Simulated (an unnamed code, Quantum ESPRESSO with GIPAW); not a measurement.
# 29Si and 7Li NMR of SrLi2SiO4, calculated, part 2 of 2

What would the 29Si NMR spectrum of SrLi2SiO4 look like, and which site gives which line?

**The experiment to be reproduced.** 7Li isotropic shift 0.5842 ppm and 29Si isotropic shift -68 ppm, in “Reduced Local Symmetry in Lithium Compound Li2SrSiO4 Distinguished by an Eu3+ Spectroscopy Probe” (2019; PMC6702644). Shifts are on the scales named with the reference lines below.

Quantum ESPRESSO with GIPAW; PBEsol.

So far. Step 3 (Shieldings): In this run the largest span among the lighter atoms is that of O(1) (site symmetry 1), with principal values 95.3, 127.1 and 156.5 ppm.

## 4. Quadrupolar couplings

Level of this step: DFT, PBEsol, plane-wave PAW, default files, scalar-relativistic, field gradients (unnamed code).

7Li, 17O and 87Sr have a quadrupole moment, which couples to the field gradient and broadens the lines. The gradient is a property of the ground-state density and needs no response; it is taken from a second code that counts the whole PAW charge. C_Q = eQV_zz/h, with Q = -0.0401 barn for 7Li, -0.02558 barn for 17O, 0.305 barn for 87Sr.

This step: DFT, PBEsol, plane-wave PAW, default files (PAW set soft_2), scalar-relativistic, field gradients (unnamed code), on the same atoms.

The input, input.yaml:

```yaml
crystal:
  lattice:
    - [5.0812136483, 0.0, 0.0]
    - [-2.5406068242, 4.4004601015, 0.0]
    - [0.0, 0.0, 12.581224]
  atoms:
    - { symbol: Sr, position: [0.0, 0.4227396584, 0.16666667] }
    - { symbol: Sr, position: [0.5772603416, 0.5772603416, 0.5] }
    - { symbol: Sr, position: [0.4227396584, 0.0, 0.83333333] }
    - { symbol: Si, position: [0.0, 0.2755838111, 0.66666667] }
    - { symbol: Si, position: [0.7244161889, 0.7244161889, 0.0] }
    - { symbol: Si, position: [0.2755838111, 0.0, 0.33333333] }
    - { symbol: O, position: [0.3059025224, 0.2372346968, 0.6714487323] }
    - { symbol: O, position: [0.7627653032, 0.0686678256, 0.0047820623] }
    - { symbol: O, position: [0.9313321744, 0.6940974776, 0.3381153923] }
    - { symbol: O, position: [0.2372346968, 0.3059025224, 0.3285512677] }
    - { symbol: O, position: [0.6940974776, 0.9313321744, 0.6618846077] }
    - { symbol: O, position: [0.0686678256, 0.7627653032, 0.9952179377] }
    - { symbol: O, position: [0.0382048515, 0.4836612397, 0.5603801551] }
    - { symbol: O, position: [0.5163387603, 0.5545436119, 0.8937134851] }
    - { symbol: O, position: [0.4454563881, 0.9617951484, 0.2270468151] }
    - { symbol: O, position: [0.4836612397, 0.0382048516, 0.4396198449] }
    - { symbol: O, position: [0.9617951485, 0.4454563881, 0.7729531849] }
    - { symbol: O, position: [0.5545436119, 0.5163387603, 0.1062865149] }
    - { symbol: Li, position: [0.0722340821, 0.4096868808, 0.9207856106] }
    - { symbol: Li, position: [0.5903131192, 0.6625472014, 0.2541189406] }
    - { symbol: Li, position: [0.3374527986, 0.9277659179, 0.5874522706] }
    - { symbol: Li, position: [0.4096868808, 0.0722340821, 0.0792143894] }
    - { symbol: Li, position: [0.9277659179, 0.3374527986, 0.4125477294] }
    - { symbol: Li, position: [0.6625472014, 0.5903131192, 0.7458810594] }
kpoints:
  mp_grid: { grid: [4, 4, 2] }
scf:
  occupations: { method: fixed }
hamiltonian:
  xc: pbesol
  pseudopotentials: { kind: paw, frozen_core: stored }
output:
  forces: false
  stress: false
  efg: { quadrupole_moments_barn: { Sr: 0.305, O: -0.02558, Li: -0.0401 } }
```

Started as:

```
$ dft run input.yaml --threads 4 --pin off --max-ram 16384MiB --backend cpu --events-out ev --progress --plain --runs-dir out
```

The program printed:

```text
[... set-up, SCF cycles and energies left out ...]
--- PAW observables at the nuclei: V_zz in 10²¹ V/m², potentials from the cell's mean, atoms counted from 1 ---
  atom   1  Sr V_zz =    -5.606878   η = 0.5640   by run symmetry: allowed   C_q = -41.3500 MHz
  atom   2  Sr V_zz =    -5.606878   η = 0.5640   by run symmetry: allowed   C_q = -41.3500 MHz
  atom   3  Sr V_zz =    -5.606878   η = 0.5640   by run symmetry: allowed   C_q = -41.3500 MHz
  atom   4  Si V_zz =    +0.780693   η = 0.7497   by run symmetry: allowed
  atom   5  Si V_zz =    +0.780693   η = 0.7497   by run symmetry: allowed
  atom   6  Si V_zz =    +0.780693   η = 0.7497   by run symmetry: allowed
  atom   7  O  V_zz =    +4.228927   η = 0.1900   by run symmetry: allowed   C_q = -2.6157 MHz
  atom   8  O  V_zz =    +4.228927   η = 0.1900   by run symmetry: allowed   C_q = -2.6157 MHz
  atom   9  O  V_zz =    +4.228927   η = 0.1900   by run symmetry: allowed   C_q = -2.6157 MHz
  atom  10  O  V_zz =    +4.228927   η = 0.1900   by run symmetry: allowed   C_q = -2.6157 MHz
  atom  11  O  V_zz =    +4.228927   η = 0.1900   by run symmetry: allowed   C_q = -2.6157 MHz
  atom  12  O  V_zz =    +4.228927   η = 0.1900   by run symmetry: allowed   C_q = -2.6157 MHz
  atom  13  O  V_zz =    +4.005785   η = 0.2048   by run symmetry: allowed   C_q = -2.4777 MHz
  atom  14  O  V_zz =    +4.005785   η = 0.2048   by run symmetry: allowed   C_q = -2.4777 MHz
  atom  15  O  V_zz =    +4.005785   η = 0.2048   by run symmetry: allowed   C_q = -2.4777 MHz
  atom  16  O  V_zz =    +4.005785   η = 0.2048   by run symmetry: allowed   C_q = -2.4777 MHz
  atom  17  O  V_zz =    +4.005785   η = 0.2048   by run symmetry: allowed   C_q = -2.4777 MHz
  atom  18  O  V_zz =    +4.005785   η = 0.2048   by run symmetry: allowed   C_q = -2.4777 MHz
  atom  19  Li V_zz =    -0.130003   η = 0.4488   by run symmetry: allowed   C_q = +0.1261 MHz
  atom  20  Li V_zz =    -0.130003   η = 0.4488   by run symmetry: allowed   C_q = +0.1261 MHz
  atom  21  Li V_zz =    -0.130003   η = 0.4488   by run symmetry: allowed   C_q = +0.1261 MHz
  atom  22  Li V_zz =    -0.130003   η = 0.4488   by run symmetry: allowed   C_q = +0.1261 MHz
  atom  23  Li V_zz =    -0.130003   η = 0.4488   by run symmetry: allowed   C_q = +0.1261 MHz
  atom  24  Li V_zz =    -0.130003   η = 0.4488   by run symmetry: allowed   C_q = +0.1261 MHz
[the lines on potentials at the nuclei are left out]
```

Elapsed: 4 s, on 4 threads of Arm Neoverse V2, shared host; peak memory 0.77 GiB; 11 s of CPU time.

Among nuclei of half-integer spin the second-order effect is largest for 87Sr on Sr (spin 9/2, C_Q -41.35 MHz): at 9.4 T it moves the centre of gravity of the MAS line by -8675 ppm from δ_iso, and by a quarter of that at twice the field, by δ_Q = −(3/40)(C_Q/ν0)²(1 + η²/3)[I(I+1) − 3/4]/[I²(2I−1)²] × 10⁶ ppm with ν0 = 17.4 MHz. A line so broad is out of reach of MAS and is recorded static.

## 5. NMR parameters by site

A shielding is counted from the bare nucleus and a shift from a reference compound, with the opposite sign. Here the reference is a mean over several measured solids, with the slope held at one.

Shifts follow from reference lines fitted to measured solids with this functional and these files. 29Si: δ = (325.7 − σ), zero at TMS, fitted to 9 measured values, from Al2Si2O5(OH)4, BaSiO3, CaAl2Si2H4O10, Li2Si2O5, LiAlSi2O6, Na2Si2O5 and SiO2, with a scatter of 0.95 ppm r.m.s. (this compound left out), with σ taken with the shape term of a sphere (8.0 ppm here); 7Li: δ = (87.45 − σ), zero at aqueous Li+, fitted to 8 measured values, from Li2CO3, Li2O, Li2S, Li2Si2O5, LiBr, LiCl, LiF and LiPF6, with a scatter of 0.96 ppm r.m.s., with σ taken with the shape term of a sphere (8.0 ppm here). Kinds of site that fitted badly were split off after the misses were seen, so the scatter is that of the points kept.

Covalently bonded atoms count as neighbours within 1.18 times the sum of their radii. Otherwise a cation's neighbours lie within 1.2 times its shortest bond (1.3 for large cations, each anion's radius taken off where they differ), and an anion's are the cations that count it.

```
site  atom no.  atoms in cell                      surroundings     bonds (Å)  δ_iso (ppm)  C_Q (MHz)   η_Q
  Sr         1              3                              SrO8  2.58 to 2.72            -      -41.3  0.56
  Si         4              3                          SiO4, Q0  1.65 to 1.66        -64.1          -     -
O(1)         7              6  non-bridging on Si; 5 neighbours  1.66 to 2.68            -      -2.62  0.19
O(2)        13              6  non-bridging on Si; 5 neighbours  1.65 to 2.72            -      -2.48  0.20
  Li        19              6                              LiO4  1.97 to 2.03         0.83      0.126  0.45
```

The 2 O sites spread over 8.0 ppm in shielding, from O(1) (least shielded) to O(2).

Simulated spectrum, 29Si MAS at 20 kHz, 7.05 T (59.7 MHz), lines broadened by 0.8 ppm; rigid lattice, with dipolar and J couplings left out: a single narrow line at -64.1 ppm.

Simulated spectrum, 7Li fast MAS, 9.4 T (155.6 MHz), central transition to second order, lines broadened by 0.5 ppm; rigid lattice, with dipolar and J couplings and satellite transitions left out: a single narrow line at 0.81 ppm.

Simulated spectrum: 17O static powder, 11.7 T (67.6 MHz), central transition to second order, lines broadened by 1.9 ppm; the axis counts ppm from the isotropic position of O(2), as −Δσ; rigid lattice, with dipolar and J couplings and satellite transitions left out.

offset (ppm), intensity and a bar:
```
     60.6       0.00 
     56.9       0.00 
     53.2       0.00 
     49.5       0.04 #
     46.1       0.13 ####
     42.4       0.14 ####
     38.7       0.15 ####
     35.3       0.16 #####
     31.7       0.17 #####
     28.0       0.18 ######
     24.6       0.37 ###########
     20.9       0.40 ############
     17.2       0.43 #############
     13.5       0.48 ##############
     10.1       0.55 #################
      6.4       0.86 ##########################
      4.5       1.00 ##############################
      2.8       0.93 ############################
     -0.6       0.94 ############################
     -2.1       0.98 #############################
     -4.3       0.89 ###########################
     -8.0       0.88 ##########################
    -10.3       0.95 #############################
    -11.4       0.91 ###########################
    -15.1       0.83 #########################
    -18.8       0.91 ###########################
    -19.4       0.93 ############################
    -22.5       0.58 #################
    -25.9       0.56 #################
    -29.6       0.47 ##############
    -33.2       0.36 ###########
    -36.6       0.32 ##########
    -40.3       0.29 #########
    -44.0       0.27 ########
    -47.4       0.04 #
    -51.1       0.00 
    -54.8       0.00 
    -58.2       0.00
```

Most prominent maxima (ppm: height): 4.5: 1.00.

## 6. Against experiment

```
                  quantity  site  measured  calculated  difference
 7Li isotropic shift (ppm)    Li    0.5842        0.83       +0.24
29Si isotropic shift (ppm)    Si       -68       -64.1        +3.9
```

## 7. Outcome

* 29Si shift: -64.1 ppm
* 7Li shift: 0.83 ppm
* 7Li size of C_Q: 0.126 MHz
* 17O shielding without shape term: 126.3, 134.3 ppm
* 17O size of C_Q: 2.62, 2.48 MHz
* 87Sr shielding without shape term: 2797 ppm
* 87Sr size of C_Q: 41.35 MHz

**Reading.** 29Si has one site (SiO4, Q0), with isotropic shift -64.1 ppm. 7Li has one site (LiO4), with isotropic shift 0.83 ppm and C_Q 0.13 MHz. Verdict on the shifts: 7Li good, missed by 0.25 ppm at most, within the scatter of its line; 29Si poor, missed by 3.9 ppm at most, 4.1 times the scatter of its line. No sound run at another cutoff or mesh is at hand, so convergence rests on the f-sum rule and on experience with these files. The scalar-relativistic files are used with non-relativistic response operators, which weighs most on the heavy atoms' own shieldings. In PBE checks against another PAW code, field gradients made this way came out (cores as stored) 4 to 9 % larger on O (three silicas and corundum) and 6 % smaller on Al (corundum alone). This build of gipaw.x prints that it is not audited and that its numbers are no references by themselves. It also reports spline_ps as false although the input sets it; why was not traced. The field gradients use PAW files made for PBE. Without spin-orbit coupling, gradients at and beside the heavy atoms are unsure. The sphere term behind these shifts is unreliable in hexagonal and trigonal cells, by up to a few ppm. pw.x warned of eigenvalues not converged in some cycles of 1 ground-state run, which then met the threshold.

[Banner, clock, file and message-heading lines were taken out of the pw.x and gipaw.x logs.]

[Logs are printed without paths, hosts, clocks, repeated set-up lines and the standing remarks that a program may print on its own settings, such as how far it seeks lower states.]

[Hosts, paths, dates, database ids (printed as entryN), source tags and the programs' standing remarks are cut or masked in the printed files.]

[Where no reference line passes its bar on scatter, no shift is given, so a measured shift of this compound may stand uncompared.]

[This study's Quantum ESPRESSO runs used a patched development version (8.0dev).]
